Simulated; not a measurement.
# V_O (0) in a 48-atom cell of ThGeO4 (I4_1/amd), part 2 of 2

Wanted: the geometry of V_O at charge 0 in ThGeO4 (I4_1/amd), and the states that it brings. We take a cell of 48 host atoms with 1 O taken out.

Plane-wave PAW DFT, PBEsol; relaxation and single points of a defect supercell.

So far: The starting structure; Relaxing the atoms, PBEsol.

**3. Levels and charges at this geometry**

Level of this step: plane-wave PAW DFT, PBEsol; single point of a neutral defect supercell on the structure relaxed with PBEsol.

Defect states can disperse in a cell of this size, so the energy is taken again at a 2×2×2 shifted mesh, on the relaxed structure. This run also reports how far each state near the gap is spread.

The sampling is now a 2×2×2 shifted mesh.

Contents of q0.point/input.yaml:

```yaml
crystal:
  checkpoint: "../q0.relax.run"
  host: checkpoint
basis:
  ecutwfc: 420
  xc_grid: 2
hamiltonian:
  xc: pbesol
kpoints:
  mp_grid: { grid: [2, 2, 2], shift: [0.5, 0.5, 0.5] }
scf:
  occupations: { method: fermi_dirac, width: 0.01 }
  max_iter: 60
output:
  forces: true
  eigenvalues: true
  charged_corrections:
    epsilon: [3.93, 3.93, 4.27]
    static_epsilon: [14.55, 14.55, 13.71]
    defect_position: [0.319172, 0.501795, 0.498205]
  eigenstates: { localisation: true }
  populations: true
  band_densities: [{ bands: [v1, v1] }, { bands: [c1, c1] }]
  write_density: true
  write_potential: true
  volumetric_format: npy
checkpoint:
  read: "../q0.relax.run"
  write: "../q0.point.run"
  compress: false
  write_wavefunctions: false
  write_every: 100000
```

On the command line:

```sh
$ dft run input.yaml --threads 4 --pin off --max-ram 7536MiB --backend cpu --events-out ev --progress --plain --runs-dir out
```

Numbers of over 12 decimals in the logs are rounded to 6 here.

The log of the run:

```text
[...]
crystal.checkpoint: the structure is that of <dir>, a `relax` run, at its step 7: its result, under pbesol at a charge of 0 e; 47 atoms read, 0 with a starting moment; crystal.structure_sha256 for this input is
Th: projections on atomic orbitals take those of the free atom [Xe 4f14 5d10] 5f0 6s2 6p6 6d2 7s2, of charge +0.00 (hamiltonian.pseudopotentials.projection_atoms); [...]
[...]
Crystal: 47 atoms, lattice volume = 684.155 Å³
Basis set: ecut = 420 eV, 13357 PW (Γ), exchange–correlation on 144×144×144 points (8 copies of the dense FFT grid, shifted against one another)
Bands: 244, of which v1, the nominal top of the filled ones, is band 197 counted from 1 (196 counted from 0)
Symmetry: 1 space group operations
[...]
k-points: 4 of 8 (time reversal used)
[...]
SCF iter   7: F=-155915.955952 eV  HF=-155915.955952 eV  |F-HF|=2.12e-8  |Δ(HF+E_count)|=   8.44e-8  Δρ=2.60e-6  dr2=4.25e-8  ethr=2.54e-11  ⟨swp⟩=13.0  Hψ=6799  notcnv=0
SCF 1 converged in 7 iterations: F = -155915.955952 eV  dr2 = 4.25e-8
[...]
SCF converged after 7 iterations
Free energy (F): -155915.955952 eV
[...]
Internal energy: -155915.955952 eV  (E = F + TS)
E sigma→0 (E₀):  -155915.955952 eV
Fermi energy:    10.229784 eV
[...]
--- Forces (eV/Å), atoms counted from 1 ---
  atom   1  Th    -0.00101841     0.00384598     0.00001936
  atom   2  Th     0.00057170     0.00614294     0.04135860
  [... 2 atoms left out ...]
  atom   5  Th    -0.00038399     0.03657974     0.00351003
  [... 9 atoms left out ...]
  atom  15  Ge    -0.00039388    -0.06821871    -0.08972991
  [... 3 atoms left out ...]
  atom  19  O     -0.00200007     0.09229705    -0.04308176
  [... 2 atoms left out ...]
  atom  22  O     -0.02175929    -0.01506237    -0.02113954
  [... 2 atoms left out ...]
  atom  25  O      0.02269875    -0.01640027    -0.02055653
  atom  26  O     -0.01799433     0.02046871    -0.01913033
  [... 6 atoms left out ...]
  atom  33  O      0.01541411     0.01300158     0.08716802
  [... 6 atoms left out ...]
  atom  40  O     -0.00045881    -0.01327999    -0.01095909
  [... 5 atoms left out ...]
  atom  46  O     -0.01409475     0.01130482     0.08725475
  [... 1 atom left out ...]
  max |Σ_I F_I| component: 5.77e-5 eV/Å
--- Band table (eV) ---
[...]
[... further k-points left out ...]
--- Löwdin populations: 47 sites ---
  site symbol       q [e]
     0     Th     10.8203
     1     Th     10.8902
  [... 2 atoms left out ...]
     4     Th     10.8579
  [... 9 atoms left out ...]
    14     Ge     13.2022
  [... 3 atoms left out ...]
    18      O      6.5784
  [... 2 atoms left out ...]
    21      O      6.6098
  [... 2 atoms left out ...]
    24      O      6.6098
    25      O      6.6196
  [... 6 atoms left out ...]
    32      O      6.5712
  [... 6 atoms left out ...]
    39      O      6.6186
  [... 5 atoms left out ...]
    45      O      6.5712
  [... 1 atom left out ...]
  spilling = 0.003897 (of n_electrons = 394.000000)
--- Band densities, each state counted as filled ---
  window                                       electrons  max residual (eV)  cut levels
  bands: [v1, v1]                               2.000000             2.4e-9           0
  bands: [c1, c1]                               2.000000             3.5e-4           0
```

Run time: 52 s. Hardware: 4 threads of Arm Neoverse V1, shared host; peak memory 3.2 GiB; 3.4 min of CPU time.

Under PBEsol at a 2×2×2 shifted mesh the largest force component on this structure is 0.09 eV/Å.

States next to the filling edge at the first k-point, on the run's own zero (eigenstates.tsv). The participation number counts the atoms that a state is spread over, of 47; bands count from 0.

```
spin  band  energy (eV)  occupation  participation  largest share on  share
both   191        7.316        2.00           18.6               O32   0.11
both   192        7.351        2.00           17.8               O19   0.16
both   193        7.395        2.00           20.9               O43   0.08
both   194        7.433        2.00           18.2               O19   0.13
both   195        7.595        2.00           12.8               O33   0.15
both   196        8.633        2.00            5.3              Ge15   0.37
both   197       11.789        0.00           39.5              Ge12   0.05
both   198       12.361        0.00           13.7               Th5   0.22
both   199       12.470        0.00           21.3               Th5   0.13
both   200       12.553        0.00           18.0               Th5   0.14
both   201       12.623        0.00           11.0               Th5   0.25
```

Under PBEsol at the first k-point of a 2×2×2 shifted mesh, the highest filled state is spread over 5 of 47 atoms, and the lowest empty one, 3.16 eV above it, is spread over 40 of 47 atoms.

Löwdin populations of the atoms near the centre, and their excess over far atoms of the same element, which can also hold differences between inequivalent host sites (the log counts sites from 0):

```
atom  distance from the centre (Å)  electrons  excess
Ge15                          1.47     13.202   0.672
 Th5                          2.42     10.858   0.033
 Th2                          2.57     10.890   0.065
 O19                          2.60      6.578  -0.036
 O40                          2.63      6.619   0.005
 O46                          2.99      6.571  -0.043
 O33                          2.99      6.571  -0.043
 O22                          3.06      6.610  -0.004
```

Smooth density of the highest filled band in the ac plane at fractional y = 0.502, through the centre, with atoms of Th and Ge and O within 0.45 Å of it.

Ten even steps from '0' (-0.05 Å⁻³) to '9' (0.33 Å⁻³), each cell a mean:
```
111111111111111111111111111
111111111111111111111111111
111111111111111111111111111
111111111111111111111111111
111111111111111111111111111
111111111111111111111111111
111111111111111111111111111
111111111111111111111111111
111111122211111111111111111
111111223332111111111111111
111111234563111111111111111
111111224684011111111111111
111111123477201111111111111
111111112346532111111111111
111111111223331122111111111
111111111111221149552111111
111111111111111128785211111
111111111111111112223211111
111111111111111111111111111
111111111111111111111111111
111111111111111111111111111
111111111111111111111111111
111111111111111111111111111
111111111111111111111111111
```
Columns run along a (9.7 Å), rows up along c (10.2 Å). Atoms in or near the plane, at fractional coordinates: Th at (0.50, 0.00), Ge at (0.47, 0.49), O at (0.13, 0.87), O at (0.88, 0.45), O at (0.68, 0.32).

Smooth density of the lowest empty band in the ac plane at fractional y = 0.502, through the centre, with atoms of Th and Ge and O within 0.45 Å of it.

Ten even steps from '0' (-0.007 Å⁻³) to '9' (0.051 Å⁻³), each cell a mean:
```
111111111112345421111111111
111111111111112541111111111
112211111111111121111111111
111221111111111111111111111
111111111111111111111111111
111111111111111111111111111
111111111111111111111121111
112221111111111111111232111
112332211111111111112343211
112344321111111111111233211
211466431112111111111111111
231378632112001111111124311
244269742112101111111126941
124326642112222111111112331
111221222111222112111111111
111111111111111114311111111
111111111111111113321111111
111111111111111111111111111
111111111111111111111111111
111111111111111111111111111
111111111112111111111111111
111111111112211111111111111
111111111112332211111111111
111111111113454221111111111
```
Columns run along a (9.7 Å), rows up along c (10.2 Å). Atoms in or near the plane, at fractional coordinates: Th at (0.50, 0.00), Ge at (0.47, 0.49), O at (0.13, 0.87), O at (0.88, 0.45), O at (0.68, 0.32).

Electrostatic potential energy in the ac plane at fractional y = 0.502, through the centre, with atoms of Th and Ge and O within 0.45 Å of it. With pseudopotentials it is smooth inside the atoms' cores, unlike the true potential.

Values in eV, 13 rows by 16 columns, each cell a mean:
```
  9   5   2   8  12  12   1 -27 -36 -33  -2   5  -9   6   8   9
 11 -15 -10   5  11  13  13   6  -7 -10   3  11  11  12  14  13
 14   6  -5   9  12  14  15  14  12  11  11  12  13  14  14  15
 14  14  13  13  13  14  14  15  15  14  14  13  12  12  14  14
 14  13  13  13  12  11   9  12  14  15  14  13   9   7  10  13
 10  10  10  12  12   7 -12 -15   1  12  14  13  10   3   4   9
  7   1   0   7  11  11 -10 -31 -25   2  13  14  13  -5 -18   5
  9  -1 -10  -3   7  12  10  -5 -14  -3   3  12  13  11  -4   4
 13  10   3   1   6  11  13  13  11   4 -29 -21  10  13  14  14
 14  14  11  -4   4  12  13  14  14  14   3 -14   4  12  13  14
 14  14  14   7   3  10   9  10  12  14  12   9   4   5  10  13
 13  14  14  14  12   6 -11 -19  -5   9  12   8  -2 -11  -1   9
 10  10  10  13  13   7 -21 -36 -35 -16   8   8   4  -3  -4   5
```
Columns run along a (9.7 Å; values clipped at the 3rd and 97th percentile), rows up along c (10.2 Å). Atoms in or near the plane, at fractional coordinates: Th at (0.50, 0.00), Ge at (0.47, 0.49), O at (0.13, 0.87), O at (0.88, 0.45), O at (0.68, 0.32).

**4. What came out**

```json
{"charge": "0", "total moment": "none, the run has no spin polarisation", "energy gained in the first finished relaxation of this state as set up": "1.73 eV, from the randomly displaced start", "largest displacement from the ideal sites": "0.32 Å", "atoms nearest to the centre": "Ge 1.47, Th 2.42, Th 2.57, O 2.60, O 2.63, O 2.99, O 2.99 Å", "highest filled state at the first k-point": "spread over 5 of 47 atoms", "lowest empty state at the first k-point": "3.16 eV above it, spread over 40 of 47 atoms"}
```

In words: At charge 0 the cell relaxes by 1.73 eV from its start (a figure that depends in part on that start) in its first finished relaxation; after the last one (PBEsol) atoms stand up to 0.32 Å from the ideal sites; at the first k-point the highest filled state is spread over 5 of 47 atoms and the lowest empty one lies 3.16 eV above it. place-levels (PBEsol) holds charge 0 at 0 μB, and puts (+1/0) at 1.12 eV (no change of the lowest state) and (0/−1) at 3.95 eV (with band filling) above the valence top, with a gap of 3.90 eV. The energy fell by 1.729 eV from the randomly displaced start; against the sites as typed, Ge15 ends farthest off, by 0.32 Å, once the mean shift is taken out. What this leaves open: PBEsol makes the gap too small and tends to spread out bound carriers; spin–orbit coupling, which can matter with heavy atoms, is left out.

[Logs are printed without paths, hosts, clocks, repeated set-up lines and the standing remarks that a program may print on its own settings, such as how far it seeks lower states.]

[Hosts, paths, dates, database ids (printed as entryN), source tags and the programs' standing remarks are cut or masked in the printed files.]

[A defect's name tells the site on which it was built; relaxed atoms can leave that site.]

[For some hosts the program warned that the k-mesh of the response run may be too coarse for force constants and the static dielectric constant; such warnings are not shown here.]
